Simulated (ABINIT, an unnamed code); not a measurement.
An input for ABINIT 10.8.3.22 (patched build) (NaHO (R3m)):

```
acell 3*1.0 Angstrom
rprim 
  1.905653384186 1.100229494321 2.540512334809
  -1.905653384186 1.100229494321 2.540512334809
  -0.000000000000 -2.200458988704 2.540512334782
ntypat 3
znucl 11 1 8
natom 3
typat 1 2 3
xred 
  0.014030000000 0.014030000000 0.014030000000
  0.613306000000 0.613306000000 0.613306000000
  0.485869000000 0.485869000000 0.485869000000
pp_dirpath "pseudos"
pseudos "Na.upf, H.upf, O.upf"
ecut 38
ngkpt 6 6 6
nshiftk 1
shiftk 0.11 0.21 0.31
kptopt 3
chksymbreak 0
iscf -2
irdden 1
istwfk *1
nband 23
nbdbuf 4
tolwfr 1e-09
nstep 60
prtvol 0
indata_prefix "in"
outdata_prefix "out"
tmpdata_prefix "tmp"
```

```sh
abinit run.abi > log
```

Question: How long will it take on 1 MPI rank of Arm Neoverse V2, shared host, and how much memory?

It took 93 s; on shared hardware allow 46 s to 3.1 min. Peak host memory was 0.24 GiB.

[Paths, hosts, dates, memory and timing lines, banners, echoed tables and standing remarks are left out of the program output.]

[Logs are printed without paths, hosts, clocks, repeated set-up lines and the standing remarks that a program may print on its own settings, such as how far it seeks lower states.]

[Runs of the session that timed out or met a known fault of the program may be left out.]

[Hosts, paths, dates, database ids (printed as entryN), source tags and the programs' standing remarks are cut or masked in the printed files.]

[G0W0 gaps are taken among the corrected bands and points alone; a level outside them can change the order at an edge.]

[Where the unnamed code stands beside ABINIT at settings called matched, ABINIT's density can come from a denser mesh and the files from another edition; pairs whose starting gaps differed by over 0.03 eV were left out, so agreement reads better than it is.]
